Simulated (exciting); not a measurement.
# As K-edge absorption of LiAsF6, all-electron BSE, part 2 of 3

Aim: the As K absorption edge of LiAsF6 with the electron–hole interaction treated explicitly, and what each term of the kernel does.

exciting sodium; X-ray absorption, core-level Bethe-Salpeter equation, exchange and statically screened direct term, Tamm-Dancoff, all-electron LAPW+lo LDA.

So far. Step 3 (A richer basis for the empty states): Against the first ground state the total energy moves by -15 meV an atom and the gap by 0.01 eV.

## (4) Screening, kernels and BSE for As atom 1

The absorber has 6 F at 1.74 Å (octahedral, site symmetry -3).

input.xml

```
<input>
  <title>LiAsF6</title>
  <structure speciespath="." autormt="false" epslat="1.0e-5">
    <crystal>
      <basevect>4.6168755223 2.6655543256 8.1712307263</basevect>
      <basevect>-4.6168755223 2.6655543256 8.1712307263</basevect>
      <basevect>0.0000000000 -5.3311086512 8.1712307263</basevect>
    </crystal>
    <species speciesfile="As.xml" rmt="1.852">
      <atom coord="0.0000000000 0.0000000000 0.0000000000"/>
    </species>
    <species speciesfile="F.xml" rmt="1.342">
      <atom coord="0.2292294700 0.6499861600 0.8881043600"/>
      <atom coord="0.8881043600 0.2292294700 0.6499861600"/>
      <atom coord="0.6499861600 0.8881043600 0.2292294700"/>
      <atom coord="0.1118956400 0.7707705300 0.3500138400"/>
      <atom coord="0.3500138400 0.1118956400 0.7707705300"/>
      <atom coord="0.7707705300 0.3500138400 0.1118956400"/>
    </species>
    <species speciesfile="Li.xml" rmt="1.946">
      <atom coord="0.5000000000 0.5000000000 0.5000000000"/>
    </species>
  </structure>
  <groundstate do="skip" xctype="LDA_PW" ngridk="3 3 3" rgkmax="6.5" gmaxvr="14" nempty="8" swidth="0.001" maxscl="100" epsengy="1e-5"/>
  <xs xstype="BSE" ngridk="3 3 3" ngridq="3 3 3" vkloff="0.097 0.273 0.493" rgkmax="6.5" nempty="35" gqmax="3" lmaxapwwf="5" lmaxemat="2" broad="0.03932" tevout="true">
    <energywindow intv="429.338 430.955" points="439"/>
    <screening screentype="full" nempty="60"/>
    <BSE xas="true" xasspecies="1" xasatom="1" xasedge="K" bsetype="singlet" nstlxas="1 31"/>
    <qpointset>
      <qpoint>0 0 0</qpoint>
    </qpointset>
    <plan>
      <doonly task="xsgeneigvec"/>
      <doonly task="writepmatxs"/>
      <doonly task="scrgeneigvec"/>
      <doonly task="scrwritepmat"/>
      <doonly task="screen"/>
      <doonly task="scrcoulint"/>
      <doonly task="exccoulint"/>
    </plan>
  </xs>
</input>
```

input.xml for the last start (plan only)

```
  <plan>
    <doonly task="bse"/>
  </plan>
```

The run is started by

```bash
OMP_NUM_THREADS=1 mpirun -n 4 exciting
OMP_NUM_THREADS=4 exciting
```

Numbers of over 12 decimals in the logs are rounded to 6 here.

The program printed:

```text
| EXCITING SODIUM started for task xsgeneigvec ( 301)                          =
One-shot GS runs for BSE calculations
One-shot GS runs for k+qmt/2 grids
Info(xsgeneigvec): Generating eigenvectors for Q-point      1
Info(xsgeneigvec): Generation of eigenvectors finished
| EXCITING SODIUM started for task writepmatxs ( 320)                          =
Info(writepmatxs): Momentum matrix elements finished
| EXCITING SODIUM started for task scrgeneigvec ( 401)                         =
One-shot GS runs for BSE calculations
One-shot GS runs for k+qmt/2 grids
Info(xsgeneigvec): Generating eigenvectors for Q-point      1
Using screening GS parameters.
Info(xsgeneigvec): Generation of eigenvectors finished
| EXCITING SODIUM started for task scrwritepmat ( 420)                         =
Info(writepmatxs): Momentum matrix elements finished
Info(scrwritepmat): Momentum matrix elements for screening finished
| EXCITING SODIUM started for task screen ( 430)                               =
Info(screenlauncher): Calculating screening for unshifted q-grid.
Info(screenlauncher): Number of q points:       6
Info(screenlauncher): lowest (partially)  unoccupied state:     31
Info(screenlauncher): highest (partially) occupied state  :     30
Info(screenlauncher): number of occupied states considered:   30
Info(screenlauncher): number of unoccupied states considered:   61
Info(screenlauncher): Starting loop over q-points
Info(screenlauncher): Screening for unshifted q-grid finished
Info(screenlauncher): Screening finished
| EXCITING SODIUM started for task scrcoulint ( 440)                           =
Info(scrcoulintlauncher): Setting up screened Coulomb interaction matrix W.
Info(scrcoulintlauncher): Using momentum transfer vectors from list :   1 to  1
Info(scrcoulintlauncher): Calculating screened Coulomb interaction matrix W
Info(scrcoulintlauncher): Momentum transfer list index: iqmt=  1
Info(scrcoulintlauncher): Momentum transfer: vqmtl=   0.000   0.000   0.000
Info(scrcoulintlauncher): Calculating RR block of W
Info(scrcoulint): Inspecting occupations...
Info(setranges_modxs): Number of non-reduced k-points:       27
Info(setranges_modxs): Number of states considered:       66
Info(setranges_modxs): Number of (partially) occupied states:       18
Info(setranges_modxs): Highest (partially) occupied states:       30
Info(setranges_modxs): Number of (partially) unoccupied states:       36
Info(setranges_modxs): Lowest (partially) unoccupied states:       31
Info(scrcoulint): Selecting transitions...
Info(select_transitions): Inspecting transitions in the  band interval:
  lowest occupied state:   1
  highest occupied state:   2
  lowest unoccupied state:  31
  highest unoccupied state:  61
  Opening gap with a scissor of:      0.000/H      0.000/eV
Info(select_transitions): Number of participating transitions:    1674
Info(scrcoulint): Size of file SCCLI will be about     0.021652 GB
Info(scrcoulint): Using q-grid
Info(scrcoulint): Number of reduced q-points:      6
Info(scrcoulint): Number of non-reduced q-points:     27
Info(scrcoulint): Calculating W(G1,G2,qr) fourier coefficients
Info(scrcoulint): Calculating W matrix elements
Info(scrcoulintlauncher): Screened coulomb interaction finished for iqmt=   1
| EXCITING SODIUM started for task exccoulint ( 441)                           =
Info(exccoulintlauncher): Setting up exchange interaction matrix V.
Info(exccoulintlauncher): Using momentum transfer vectors from list :   1 to  1
Info(exccoulintlauncher):Calculating exchange interaction matrix V
Info(exccoulintlauncher): Momentum transfer list index: iqmt=  1
Info(exccoulintlauncher): Momentum transfer: vqmtl=   0.000   0.000   0.000
Info(exccoulintlauncher): Calculating RR block of V
Info(exccoulint): Inspecting occupations...
Info(setranges_modxs): Number of non-reduced k-points:       27
Info(setranges_modxs): Number of states considered:       66
Info(setranges_modxs): Number of (partially) occupied states:       18
Info(setranges_modxs): Highest (partially) occupied states:       30
Info(setranges_modxs): Number of (partially) unoccupied states:       36
Info(setranges_modxs): Lowest (partially) unoccupied states:       31
Info(exccoulint): Selecting transitions...
Info(select_transitions): Inspecting transitions in the  band interval:
  lowest occupied state:   1
  highest occupied state:   2
  lowest unoccupied state:  31
  highest unoccupied state:  61
  Opening gap with a scissor of:      0.000/H      0.000/eV
Info(select_transitions): Number of participating transitions:    1674
Info(exccoulint): Size of file EXCLI will be about     0.021652 GB
Info(exccoulint): Generating plane wave matrix elements for momentum transfer iqmt=   1
  Timing (in seconds)	   :     293.594
Info(exccoulint): Generating V matrix elements
Info(exccoulint): Zeroing Coulomb potential at G+qmt index:  1
Info(exccoulintlauncher): Exchange interaction finished for iqmt=   1
| EXCITING SODIUM started for task bse ( 445)                                  =
Info(bselauncher): Init time:    0.610078
Info(bselauncher): Setting up and diagonalizing BSE Hamiltonian.
Info(bselauncher): Using momentum transfer vectors from list :   1 to  1
Info(bselauncher): Distributing qmt-points over   1 processes.
Info(bselauncher): BSE type: singlet
Info(bselauncher): Momentum transfer list index: iqmt=  1
Info(bselauncher): Momentum transfer: vqmtl=   0.000   0.000   0.000
Info(bse): Inspecting occupations...
Info(setranges_modxs): Number of non-reduced k-points:       27
Info(setranges_modxs): Number of states considered:       66
Info(setranges_modxs): Number of (partially) occupied states:       18
Info(setranges_modxs): Highest (partially) occupied states:       30
Info(setranges_modxs): Number of (partially) unoccupied states:       36
Info(setranges_modxs): Lowest (partially) unoccupied states:       31
Info(select_transitions): Inspecting transitions in the  band interval:
  lowest occupied state:   1
  highest occupied state:   2
  lowest unoccupied state:  31
  highest unoccupied state:  61
  Opening gap with a scissor of:      0.000/H      0.000/eV
Info(select_transitions): Number of participating transitions:    1674
Info(bse): Selecting transitions...
Info(bse):bsegap (eV): 11695.045346
Info(bse): Assembling BSE matrix
  RR/RA blocks of global BSE-Hamiltonian:
  Size of the Hamiltonian:    1674
  Number of k-points:      27
  Distributing matrix to   1 processes
  Local matrix shape   1674 x  1674
Info(bse): max local RAM needed for BSE matrices ~     0.041757 GB
Info(setup_bse_block): Setting up RR part of hamiltonian
Info(setup_bse_block): Singlet spin state
Info(bse): Diagonalizing RR Hamiltonian (TDA)
Info(bse): Invoking Lapack routine ZHEEVR
      1674 eigen solutions found in the interval:
         i1=       1 i2=    1674
Info(bse): Writing excition energies and oscillator strengths to text file.
Info(makespectrum_dist): Making spectrum using formula for coupling with time reversed AR basis.
Info(makespectrum_dist): Using formalism for vanishing momentum transfer.
Info(writederived): Writing quantities derived from the macroscopic dielectric function.
Info(bselauncher): Spectrum finished for iqmt=  1
Info(bselauncher): All done for BSE type singlet
```

Run time: 11 min. Hardware: 4 MPI ranks of Arm Neoverse V2, shared host.

Wall time by task: xsgeneigvec 27 s, writepmatxs 6.7 s, scrgeneigvec 27 s, scrwritepmat 6.1 s, screen 2.3 min, scrcoulint 2.4 min, exccoulint 5 min, bse 3.2 s.

The As K spectrum of As atom 1 (energy from the Kohn–Sham onset, core level to the lowest empty state found on the meshes used, 11694.90 eV; the ground-state mesh sets it, and the shifted mesh has its lowest transition 0.15 eV above it; Im ε scaled to the maximum of the singlet run; cut below the end of the band set):

| E (eV) | Im ε |
| --- | --- |
| -7.0 | 0.02 |
| -6.5 | 0.03 |
| -6.0 | 0.03 |
| -5.5 | 0.04 |
| -5.0 | 0.04 |
| -4.5 | 0.05 |
| -4.0 | 0.07 |
| -3.5 | 0.08 |
| -3.0 | 0.11 |
| -2.5 | 0.15 |
| -2.0 | 0.21 |
| -1.5 | 0.31 |
| -1.0 | 0.48 |
| -0.5 | 0.75 |
| 0.0 | 0.99 |
| 0.5 | 0.89 |
| 1.0 | 0.60 |
| 1.5 | 0.38 |
| 2.0 | 0.26 |
| 2.5 | 0.18 |
| 3.0 | 0.14 |
| 3.5 | 0.12 |
| 4.0 | 0.11 |
| 4.5 | 0.11 |
| 5.0 | 0.10 |
| 5.5 | 0.09 |
| 6.0 | 0.09 |
| 6.5 | 0.09 |
| 7.0 | 0.08 |
| 7.5 | 0.07 |
| 8.0 | 0.06 |
| 8.5 | 0.06 |
| 9.0 | 0.05 |
| 9.5 | 0.05 |
| 10.0 | 0.05 |
| 10.5 | 0.06 |
| 11.0 | 0.06 |
| 11.5 | 0.06 |
| 12.0 | 0.06 |
| 12.5 | 0.06 |
| 13.0 | 0.06 |
| 13.5 | 0.06 |
| 14.0 | 0.06 |
| 14.5 | 0.06 |
| 15.0 | 0.06 |
| 15.5 | 0.05 |
| 16.0 | 0.05 |
| 16.5 | 0.05 |
| 17.0 | 0.04 |
| 17.5 | 0.04 |
| 18.0 | 0.04 |
| 18.5 | 0.04 |
| 19.0 | 0.04 |
| 19.5 | 0.04 |
| 20.0 | 0.04 |
| 20.5 | 0.04 |
| 21.0 | 0.04 |
| 21.5 | 0.04 |
| 22.0 | 0.04 |

Maxima (height): 0.1 eV (1.00).

The Hamiltonian has 1674 rows. The lowest groups of eigenvalues and the brightest ones, on the scale above (the program counts from the shifted mesh's onset, 0.15 eV higher). Core spinors bring spin-forbidden partners, so dark means forbidden by spin or by symmetry, and the shifted mesh splits states that symmetry would keep together:

| energy (eV) | states within 10 meV | relative strength |
| --- | --- | --- |
| -5.810 | 2 | dark |
| -0.987 | 2 | 5.6e-4 |
| -0.856 | 2 | 0.0016 |
| -0.779 | 2 | 0.0022 |
| -0.757 | 2 | 0.0027 |
| -0.667 | 2 | 6.2e-4 |
| 0.117 | 4 | 1.00 |
| 0.147 | 2 | 0.50 |
| 4.018 | 2 | 0.011 |
| 4.094 | 2 | 0.0075 |
| 4.132 | 2 | 0.0050 |
| 5.928 | 2 | 0.0052 |
| 6.993 | 2 | 0.0054 |

## (5) Independent particles

Changes to input.xml since step 4:

```diff
@@ -27,3 +27,3 @@
     <screening screentype="full" nempty="60"/>
-    <BSE xas="true" xasspecies="1" xasatom="1" xasedge="K" bsetype="singlet" nstlxas="1 31"/>
+    <BSE xas="true" xasspecies="1" xasatom="1" xasedge="K" bsetype="IP" nstlxas="1 31"/>
     <qpointset>
@@ -32,9 +32,3 @@
     <plan>
-      <doonly task="xsgeneigvec"/>
-      <doonly task="writepmatxs"/>
-      <doonly task="scrgeneigvec"/>
-      <doonly task="scrwritepmat"/>
-      <doonly task="screen"/>
-      <doonly task="scrcoulint"/>
-      <doonly task="exccoulint"/>
+      <doonly task="bse"/>
     </plan>
```

The run is started by

```bash
OMP_NUM_THREADS=4 exciting
```

The program printed:

```text
| EXCITING SODIUM started for task bse ( 445)                                  =
Info(bselauncher): Init time:    0.608666
Info(bselauncher): Setting up and diagonalizing BSE Hamiltonian.
Info(bselauncher): Using momentum transfer vectors from list :   1 to  1
Info(bselauncher): Distributing qmt-points over   1 processes.
Info(bselauncher): BSE type: IP
Info(bselauncher): Momentum transfer list index: iqmt=  1
Info(bselauncher): Momentum transfer: vqmtl=   0.000   0.000   0.000
Info(bse): Inspecting occupations...
Info(setranges_modxs): Number of non-reduced k-points:       27
[...]
highest unoccupied state:  61
  Opening gap with a scissor of:      0.000/H      0.000/eV
Info(select_transitions): Number of participating transitions:    1674
Info(bse): Selecting transitions...
Info(bse):bsegap (eV): 11695.045346
Info(bse): IP requested, nothing much to do
Info(bse): Writing excition energies and oscillator strengths to text file.
Info(makespectrum_dist): Making spectrum using formula for coupling with time reversed AR basis.
Info(makespectrum_dist): Using formalism for vanishing momentum transfer.
Info(writederived): Writing quantities derived from the macroscopic dielectric function.
Info(bselauncher): Spectrum finished for iqmt=  1
Info(bselauncher): All done for BSE type IP
```

It took 1.5 s on 4 threads.

Maxima (height): 6.3 eV (0.64). The spectrum differs from the singlet run by 114 % r.m.s. Moving the earlier curve by +6.4 eV leaves 31 %. The highest maximum lies at 6.3 eV (0.64), against 0.1 eV (1.00).

## (6) Exchange alone

Changes to input.xml since step 5:

```diff
@@ -27,3 +27,3 @@
     <screening screentype="full" nempty="60"/>
-    <BSE xas="true" xasspecies="1" xasatom="1" xasedge="K" bsetype="IP" nstlxas="1 31"/>
+    <BSE xas="true" xasspecies="1" xasatom="1" xasedge="K" bsetype="RPA" nstlxas="1 31"/>
     <qpointset>
```

The run is started by

```bash
OMP_NUM_THREADS=4 exciting
```

The program printed:

```text
| EXCITING SODIUM started for task bse ( 445)                                  =
Info(bselauncher): Init time:    0.604765
Info(bselauncher): Setting up and diagonalizing BSE Hamiltonian.
Info(bselauncher): Using momentum transfer vectors from list :   1 to  1
Info(bselauncher): Distributing qmt-points over   1 processes.
Info(bselauncher): BSE type: RPA
Info(bselauncher): Momentum transfer list index: iqmt=  1
Info(bselauncher): Momentum transfer: vqmtl=   0.000   0.000   0.000
Info(bse): Inspecting occupations...
Info(setranges_modxs): Number of non-reduced k-points:       27
[...]
Info(setup_bse_block): Setting up RR part of hamiltonian
Info(setup_bse_block): Using RPA approximation
Info(bse): Diagonalizing RR Hamiltonian (TDA)
Info(bse): Invoking Lapack routine ZHEEVR
      1674 eigen solutions found in the interval:
         i1=       1 i2=    1674
Info(bse): Writing excition energies and oscillator strengths to text file.
Info(makespectrum_dist): Making spectrum using formula for coupling with time reversed AR basis.
Info(makespectrum_dist): Using formalism for vanishing momentum transfer.
Info(writederived): Writing quantities derived from the macroscopic dielectric function.
Info(bselauncher): Spectrum finished for iqmt=  1
Info(bselauncher): All done for BSE type RPA
```

Elapsed: 4.5 s, on 4 threads.

Maxima (height): 6.3 eV (0.64). The spectrum is that of the independent-particle run within 1 %.

## (7) Direct term alone

Changes to input.xml since step 6:

```diff
@@ -27,3 +27,3 @@
     <screening screentype="full" nempty="60"/>
-    <BSE xas="true" xasspecies="1" xasatom="1" xasedge="K" bsetype="RPA" nstlxas="1 31"/>
+    <BSE xas="true" xasspecies="1" xasatom="1" xasedge="K" bsetype="triplet" nstlxas="1 31"/>
     <qpointset>
```

The run is started by

```bash
OMP_NUM_THREADS=4 exciting
```

The program printed:

```text
| EXCITING SODIUM started for task bse ( 445)                                  =
Info(bselauncher): Init time:    0.606341
Info(bselauncher): Setting up and diagonalizing BSE Hamiltonian.
Info(bselauncher): Using momentum transfer vectors from list :   1 to  1
Info(bselauncher): Distributing qmt-points over   1 processes.
Info(bselauncher): BSE type: triplet
Info(bselauncher): Momentum transfer list index: iqmt=  1
Info(bselauncher): Momentum transfer: vqmtl=   0.000   0.000   0.000
Info(bse): Inspecting occupations...
[...]
Info(setup_bse_block): Setting up RR part of hamiltonian
Info(setup_bse_block): Triplet spin state
Info(bse): Diagonalizing RR Hamiltonian (TDA)
Info(bse): Invoking Lapack routine ZHEEVR
      1674 eigen solutions found in the interval:
         i1=       1 i2=    1674
Info(bse): Writing excition energies and oscillator strengths to text file.
Info(makespectrum_dist): Making spectrum using formula for coupling with time reversed AR basis.
Info(makespectrum_dist): Using formalism for vanishing momentum transfer.
Info(writederived): Writing quantities derived from the macroscopic dielectric function.
Info(bselauncher): Spectrum finished for iqmt=  1
Info(bselauncher): All done for BSE type triplet
```

Run time: 4.5 s. Hardware: 4 threads.

Maxima (height): 0.1 eV (1.00). The spectrum is that of the singlet run within 1 %.

(Part 2 of 3 ends here.)

[Banner, clock and machine lines of the logs are left out without a mark of their own.]

[Logs are printed without paths, hosts, clocks, repeated set-up lines and the standing remarks that a program may print on its own settings, such as how far it seeks lower states.]

[Hosts, paths, dates, database ids (printed as entryN), source tags and the programs' standing remarks are cut or masked in the printed files.]
